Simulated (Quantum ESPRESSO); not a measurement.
# ZnSe (F-43m): thermal conductivity from displaced supercells, part 2 of 5

Aim: the lattice thermal conductivity of ZnSe, from forces on displaced supercells.

Experimental results on record:
- thermal conductivity 19 W/m/K near room temperature (given in “Combining the AFLOW GIBBS and Elastic Libraries to efficiently and robustly screen thermo-mechanical properties of solids”, 2017, arXiv:1611.05714)

Quantum ESPRESSO 7.5; DFT LDA, scalar-relativistic, plane waves, GBRV ultrasoft pseudopotentials.

So far. Step 2 (Probe on a coarse mesh): The start is under -3.3 GPa at this level and looks like an insulator or semiconductor on this mesh.

### Step 3. Relaxation

The vibrations must be taken about the equilibrium of this functional, not about the starting cell, so the structure is relaxed.

Contents of relax.in:

```
 &control
    calculation='vc-relax',
    prefix='x',
    outdir='./tmp',
    pseudo_dir='./pseudo',
    tprnfor=.true.,
    tstress=.true.,
    forc_conv_thr=2.0d-05,
    etot_conv_thr=1.0d-07,
    nstep=40,
 /
 &system
    ibrav=0,
    nat=2,
    ntyp=2,
    ecutwfc=45.0,
    ecutrho=270.0,
    occupations='fixed',
    nbnd=15,
 /
 &electrons
    conv_thr=1.0d-11,
    mixing_beta=0.7,
    electron_maxstep=100,
 /
 &ions
 /
 &cell
    press_conv_thr=0.1,
 /
ATOMIC_SPECIES
 Zn     65.3800  Zn.upf
 Se     78.9710  Se.upf
CELL_PARAMETERS angstrom
     0.000000000    2.833800000    2.833800000
     2.833800000    0.000000000    2.833800000
     2.833800000    2.833800000    0.000000000
ATOMIC_POSITIONS crystal
 Zn     0.000000000   0.000000000   0.000000000
 Se     0.250000000   0.250000000   0.250000000
K_POINTS automatic
 8 8 8 0 0 0
```

On the command line:

```
$ OMP_NUM_THREADS=1 mpirun -n 8 pw.x -nk 8 -in relax.in > relax.out
```

The log of the run:

```text
[banner, memory and clock lines left out]
Program PWSCF v.7.5

     Message from routine setup:
     using ibrav=0 with symmetry is DISCOURAGED, use correct ibrav instead

     G-vector sticks info

     bravais-lattice index     =            0
     lattice parameter (alat)  =       7.5733  a.u.
     unit-cell volume          =     307.1384 (a.u.)^3
     number of atoms/cell      =            2
     number of atomic types    =            2
     number of electrons       =        26.00
     number of Kohn-Sham states=           15
     kinetic-energy cutoff     =      45.0000  Ry
     charge density cutoff     =     270.0000  Ry
     scf convergence threshold =      1.0E-11
     mixing beta               =       0.7000
     number of iterations used =            8  plain     mixing
     energy convergence thresh.=      1.0E-07
     force convergence thresh. =      2.0E-05
     press convergence thresh. =      1.0E-01
     Exchange-correlation= SLA  PZ   NOGX NOGC
                           (   1   1   0   0   0   0   0)
     nstep                     =           40

     celldm(1)=   7.573263  celldm(2)=   0.000000  celldm(3)=   0.000000
     celldm(4)=   0.000000  celldm(5)=   0.000000  celldm(6)=   0.000000

     crystal axes: (cart. coord. in units of alat)
               a(1) = (   0.000000   0.707107   0.707107 )
               a(2) = (   0.707107   0.000000   0.707107 )
               a(3) = (   0.707107   0.707107   0.000000 )

     reciprocal axes: (cart. coord. in units 2 pi/alat)
               b(1) = ( -0.707107  0.707107  0.707107 )
               b(2) = (  0.707107 -0.707107  0.707107 )
               b(3) = (  0.707107  0.707107 -0.707107 )

     PseudoPot. # 1 for Zn read from file:
     ./pseudo/Zn.upf
     Pseudo is Ultrasoft, Zval = 20.0
     Using radial grid of  943 points,  6 beta functions with:
                l(1) =   0
                l(2) =   0
                l(3) =   1
                l(4) =   1
                l(5) =   2
                l(6) =   2
     Q(r) pseudized with  8 coefficients,  rinner =    1.100   1.100   1.100
                                                       1.100   1.100

     PseudoPot. # 2 for Se read from file:
     ./pseudo/Se.upf
     Pseudo is Ultrasoft + core correction, Zval =  6.0
     Using radial grid of  877 points,  6 beta functions with:
                l(1) =   0
                l(2) =   0
                l(3) =   1
                l(4) =   1
                l(5) =   2
                l(6) =   2
     Q(r) pseudized with  8 coefficients,  rinner =    1.300   1.300   1.300
                                                       1.300   1.300

     atomic species   valence    mass     pseudopotential
     Zn               20.00    65.38000     Zn( 1.00)
     Se                6.00    78.97100     Se( 1.00)

     24 Sym. Ops. (no inversion) found

   Cartesian axes

     site n.     atom                  positions (alat units)
         1        Zn     tau(   1) = (   0.0000000   0.0000000   0.0000000  )
         2        Se     tau(   2) = (   0.3535534   0.3535534   0.3535534  )

     number of k points=    29
                       cart. coord. in units 2pi/alat
        k(    1) = (   0.0000000   0.0000000   0.0000000), wk =   0.0039062
        k(    2) = (   0.0883883   0.0883883  -0.0883883), wk =   0.0312500
        k(    3) = (   0.1767767   0.1767767  -0.1767767), wk =   0.0312500
        k(    4) = (   0.2651650   0.2651650  -0.2651650), wk =   0.0312500
        k(    5) = (  -0.3535534  -0.3535534   0.3535534), wk =   0.0156250
        k(    6) = (   0.1767767   0.0000000   0.0000000), wk =   0.0234375
        k(    7) = (   0.2651650   0.0883883  -0.0883883), wk =   0.0937500
        k(    8) = (   0.3535534   0.1767767  -0.1767767), wk =   0.0937500
        k(    9) = (  -0.2651650  -0.4419417   0.4419417), wk =   0.0937500
        k(   10) = (  -0.1767767  -0.3535534   0.3535534), wk =   0.0937500
        k(   11) = (  -0.0883883  -0.2651650   0.2651650), wk =   0.0937500
        k(   12) = (   0.0000000  -0.1767767   0.1767767), wk =   0.0468750
        k(   13) = (   0.3535534   0.0000000   0.0000000), wk =   0.0234375
        k(   14) = (   0.4419417   0.0883883  -0.0883883), wk =   0.0937500
        k(   15) = (  -0.1767767  -0.5303301   0.5303301), wk =   0.0937500
        k(   16) = (  -0.0883883  -0.4419417   0.4419417), wk =   0.0937500
[...]
Dense  grid:    23049 G-vectors     FFT dimensions: (  40,  40,  40)

     Smooth grid:    12507 G-vectors     FFT dimensions: (  36,  36,  36)

     Initial potential from superposition of free atoms

     starting charge      25.9998, renormalised to      26.0000
     Starting wfcs are   17 randomized atomic wfcs

     per-process dynamical memory:    31.3 Mb

     Self-consistent Calculation

     iteration #  1     ecut=    45.00 Ry     beta= 0.70
     Davidson diagonalization with overlap
     ethr =  1.00E-02,  avg # of iterations =  2.7

     Threshold (ethr) on eigenvalues was too large:
     Diagonalizing with lowered threshold

     Davidson diagonalization with overlap
     ethr =  2.71E-04,  avg # of iterations =  2.3

     total energy              =    -504.49403055 Ry
     estimated scf accuracy    <       0.07054510 Ry

     iteration #  2     ecut=    45.00 Ry     beta= 0.70
     Davidson diagonalization with overlap
     ethr =  2.71E-04,  avg # of iterations =  2.7

     total energy              =    -504.50911241 Ry
     estimated scf accuracy    <       0.06903537 Ry

     iteration #  3     ecut=    45.00 Ry     beta= 0.70
     Davidson diagonalization with overlap
     ethr =  2.66E-04,  avg # of iterations =  2.0

     total energy              =    -504.52419005 Ry
     estimated scf accuracy    <       0.00144029 Ry

     iteration #  4     ecut=    45.00 Ry     beta= 0.70
     Davidson diagonalization with overlap
     ethr =  5.54E-06,  avg # of iterations =  3.2

     total energy              =    -504.52446126 Ry
     estimated scf accuracy    <       0.00008309 Ry

     iteration #  5     ecut=    45.00 Ry     beta= 0.70
     Davidson diagonalization with overlap
     ethr =  3.20E-07,  avg # of iterations =  3.5

     total energy              =    -504.52447667 Ry
     estimated scf accuracy    <       0.00000107 Ry

     iteration #  6     ecut=    45.00 Ry     beta= 0.70
     Davidson diagonalization with overlap
     ethr =  4.13E-09,  avg # of iterations =  7.0

     total energy              =    -504.52448100 Ry
     estimated scf accuracy    <       0.00000003 Ry

     iteration #  7     ecut=    45.00 Ry     beta= 0.70
[...]
atomic species   valence    mass     pseudopotential
     Zn               20.00    65.38000     Zn( 1.00)
     Se                6.00    78.97100     Se( 1.00)

     24 Sym. Ops. (no inversion) found

   Cartesian axes

     site n.     atom                  positions (alat units)
         1        Zn     tau(   1) = (  -0.0000000  -0.0000000  -0.0000000  )
         2        Se     tau(   2) = (   0.3470386   0.3470386   0.3470386  )

     number of k points=    29
                       cart. coord. in units 2pi/alat
[...]
k(   22) = (   0.3601905   0.1800952  -0.0000000), wk =   0.0937500
        k(   23) = (  -0.2701429  -0.4502381   0.6303334), wk =   0.1875000
        k(   24) = (  -0.1800952  -0.3601905   0.5402857), wk =   0.0937500
        k(   25) = (  -0.1800952  -0.5402857   0.7203810), wk =   0.0937500
        k(   26) = (  -0.0900476  -0.4502381   0.6303334), wk =   0.1875000
        k(   27) = (   0.0000000  -0.3601905   0.5402857), wk =   0.0937500
        k(   28) = (  -0.7203810   0.1800952  -0.0000000), wk =   0.0468750
        k(   29) = (  -0.7203810   0.3601905  -0.0000000), wk =   0.0234375

     Dense  grid:    21883 G-vectors     FFT dimensions: (  40,  40,  40)

     Smooth grid:    11791 G-vectors     FFT dimensions: (  32,  32,  32)

     Initial potential from superposition of free atoms

     starting charge      25.9998, renormalised to      26.0000
     Starting wfcs are   17 randomized atomic wfcs

     per-process dynamical memory:    35.2 Mb

     Self-consistent Calculation

[...]
total energy              =    -504.52620987 Ry
[...]
iteration #  5     ecut=    45.00 Ry     beta= 0.70
     Davidson diagonalization with overlap
     ethr =  3.03E-07,  avg # of iterations =  2.0

     total energy              =    -504.52621827 Ry
     estimated scf accuracy    <       0.00000068 Ry

     iteration #  6     ecut=    45.00 Ry     beta= 0.70
     Davidson diagonalization with overlap
     ethr =  2.60E-09,  avg # of iterations =  4.2

     total energy              =    -504.52621884 Ry
     estimated scf accuracy    <       0.00000007 Ry

     iteration #  7     ecut=    45.00 Ry     beta= 0.70
     Davidson diagonalization with overlap
     ethr =  2.86E-10,  avg # of iterations =  5.0

     total energy              =    -504.52621889 Ry
     estimated scf accuracy    <       0.00000003 Ry

     iteration #  8     ecut=    45.00 Ry     beta= 0.70
     Davidson diagonalization with overlap
     ethr =  1.07E-10,  avg # of iterations =  2.3

     total energy              =    -504.52621890 Ry
     estimated scf accuracy    <          2.1E-10 Ry

     iteration #  9     ecut=    45.00 Ry     beta= 0.70
     Davidson diagonalization with overlap
     ethr =  8.04E-13,  avg # of iterations =  6.7

     total energy              =    -504.52621890 Ry
     estimated scf accuracy    <          1.4E-10 Ry

     iteration # 10     ecut=    45.00 Ry     beta= 0.70
     Davidson diagonalization with overlap
     ethr =  5.56E-13,  avg # of iterations =  2.3

     total energy              =    -504.52621890 Ry
     estimated scf accuracy    <          6.2E-13 Ry

     iteration # 11     ecut=    45.00 Ry     beta= 0.70
     Davidson diagonalization with overlap
     ethr =  1.00E-13,  avg # of iterations =  1.8

     total energy              =    -504.52621890 Ry
     estimated scf accuracy    <          1.0E-13 Ry

     iteration # 12     ecut=    45.00 Ry     beta= 0.70
     Davidson diagonalization with overlap
     ethr =  1.00E-13,  avg # of iterations =  1.0

     End of self-consistent calculation

          k = 0.0000 0.0000 0.0000 (  1459 PWs)   bands (ev):

[...]
k = 0.0900 0.0900-0.0900 (  1456 PWs)   bands (ev):

[...]
k = 0.1801 0.1801-0.1801 (  1468 PWs)   bands (ev):

[...]
k = 0.2701 0.2701-0.2701 (  1471 PWs)   bands (ev):

[...]
k = 0.1801 0.0000 0.0000 (  1459 PWs)   bands (ev):

[...]
k = 0.2701 0.0900-0.0900 (  1471 PWs)   bands (ev):

[...]
k = 0.3602 0.1801-0.1801 (  1476 PWs)   bands (ev):

[...]
k = 0.0000-0.1801 0.1801 (  1464 PWs)   bands (ev):

[...]
k = 0.3602 0.0000 0.0000 (  1475 PWs)   bands (ev):

[...]
k = 0.4502 0.0900-0.0900 (  1481 PWs)   bands (ev):

[...]
k =-0.1801-0.5403 0.5403 (  1478 PWs)   bands (ev):

[...]
k =-0.0900-0.4502 0.4502 (  1490 PWs)   bands (ev):

[...]
k = 0.0000-0.3602 0.3602 (  1478 PWs)   bands (ev):

[...]
k = 0.5403 0.0000-0.0000 (  1479 PWs)   bands (ev):

[...]
k =-0.0900-0.6303 0.6303 (  1483 PWs)   bands (ev):

[...]
k =-0.0000-0.5403 0.5403 (  1480 PWs)   bands (ev):

[...]
k =-0.7204 0.0000 0.0000 (  1476 PWs)   bands (ev):

[...]
k = 0.3602 0.1801-0.0000 (  1476 PWs)   bands (ev):

  -117.8140 -72.4451 -72.4451 -72.4450  -6.2672  -0.0464   0.0355   0.0613
     0.3197   0.3663   3.1856   4.8628   5.7661  11.0112  11.5116

          k =-0.2701-0.4502 0.6303 (  1483 PWs)   bands (ev):

  -117.8140 -72.4452 -72.4451 -72.4450  -5.9875   0.0224   0.0617   0.1941
     0.3504   0.4047   2.1392   4.2825   5.3669  11.0722  12.2177

          k =-0.1801-0.3602 0.5403 (  1494 PWs)   bands (ev):

  -117.8140 -72.4453 -72.4452 -72.4451  -5.8620   0.0333   0.0790   0.2953
     0.3449   0.5739   1.5088   4.1434   5.1673  11.0363  12.1554

          k =-0.1801-0.5403 0.7204 (  1485 PWs)   bands (ev):

  -117.8140 -72.4452 -72.4451 -72.4451  -5.8781  -0.0221   0.1192   0.1844
     0.3718   0.4342   2.2129   4.1829   4.6736  10.7347  11.1976

          k =-0.0900-0.4502 0.6303 (  1487 PWs)   bands (ev):

  -117.8140 -72.4452 -72.4452 -72.4451  -5.7506   0.0258   0.1353   0.2581
     0.3472   0.6146   1.7723   3.6120   4.5068  11.0372  12.4116

          k = 0.0000-0.3602 0.5403 (  1482 PWs)   bands (ev):

  -117.8140 -72.4452 -72.4451 -72.4451  -5.7992   0.0412   0.1054   0.2858
     0.3311   0.5583   1.8649   3.4908   4.8437  11.3988  12.7809

          k =-0.7204 0.1801-0.0000 (  1490 PWs)   bands (ev):

  -117.8140 -72.4453 -72.4451 -72.4451  -5.7035  -0.0170   0.1776   0.2257
     0.3716   0.6114   1.7347   4.0549   4.0828  10.4363  11.0140

          k =-0.7204 0.3602-0.0000 (  1480 PWs)   bands (ev):

  -117.8140 -72.4452 -72.4452 -72.4451  -5.7005   0.0425   0.1547   0.2943
     0.3030   0.6843   1.7595   3.7557   3.8194  12.1434  12.4944

     highest occupied, lowest unoccupied level (ev):     6.7970    8.0479

!    total energy              =    -504.52621890 Ry
     estimated scf accuracy    <          2.0E-14 Ry

     The total energy is the sum of the following terms:
     one-electron contribution =    -463.36254468 Ry
     hartree contribution      =     238.19490889 Ry
     xc contribution           =     -70.90296052 Ry
     ewald contribution        =    -208.45562259 Ry

     convergence has been achieved in  12 iterations

     Forces acting on atoms (cartesian axes, Ry/au):

     atom    1 type  1   force =     0.00000000    0.00000000    0.00000000
     atom    2 type  2   force =     0.00000000   -0.00000000    0.00000000

     Total force =     0.000000     Total SCF correction =     0.000000

     Computing stress (Cartesian axis) and pressure

          total   stress  (Ry/bohr**3)                   (kbar)     P=        0.51
   0.00000346  -0.00000000   0.00000000            0.51       -0.00        0.00
  -0.00000000   0.00000346   0.00000000           -0.00        0.51        0.00
  -0.00000000   0.00000000   0.00000346           -0.00        0.00        0.51

     XML data file, charge density, pseudopotentials, collected wavefunctions
```

Wall time 16 s (8 MPI ranks of Arm Neoverse V1, shared host).

Step by step:

```tsv
step	energy less that of the first step (eV)	largest force (eV/Å)	volume (Å³)
1	0.0000	0.0000	45.51
2	-0.0153	0.0000	44.70
3	-0.0275	0.0000	43.49
4	-0.0285	0.0000	43.01
5	-0.0285	0.0000	43.04
6	-0.0285	0.0000	43.04
7	-0.0236	0.0000	43.04
```

```tsv
conventional cell, symmetrised	before	after	change
a (Å)	5.668	5.563	-1.8 %
b (Å)	5.668	5.563	-1.8 %
c (Å)	5.668	5.563	-1.8 %
volume (Å³/atom)	22.76	21.52	-5.4 %
```

The relaxed structure:

```
Zn Se
1.0
     0.00000    2.78158    2.78158
     2.78158    0.00000    2.78158
     2.78158    2.78158    0.00000
Zn Se
1 1
Direct
  0.00000 0.00000 0.00000
  0.25000 0.25000 0.25000
```

Numbers from this step:

* volume per atom: 21.52 Å³
* pressure: 0.05100 GPa
* gap on the k-mesh: 1.251 eV

After the last step pw.x solved the final cell once more on a basis chosen for it, which moves the energy without moving the atoms.

(Continued in part 3 of 5.)

[Logs are printed without paths, hosts, clocks, repeated set-up lines and the standing remarks that a program may print on its own settings, such as how far it seeks lower states.]

[Hosts, paths, dates, database ids (printed as entryN), source tags and the programs' standing remarks are cut or masked in the printed files.]

[A step with changed settings may run another functional than the one named; its input shows which.]

[Of the runs on displaced cells, only some may be shown.]
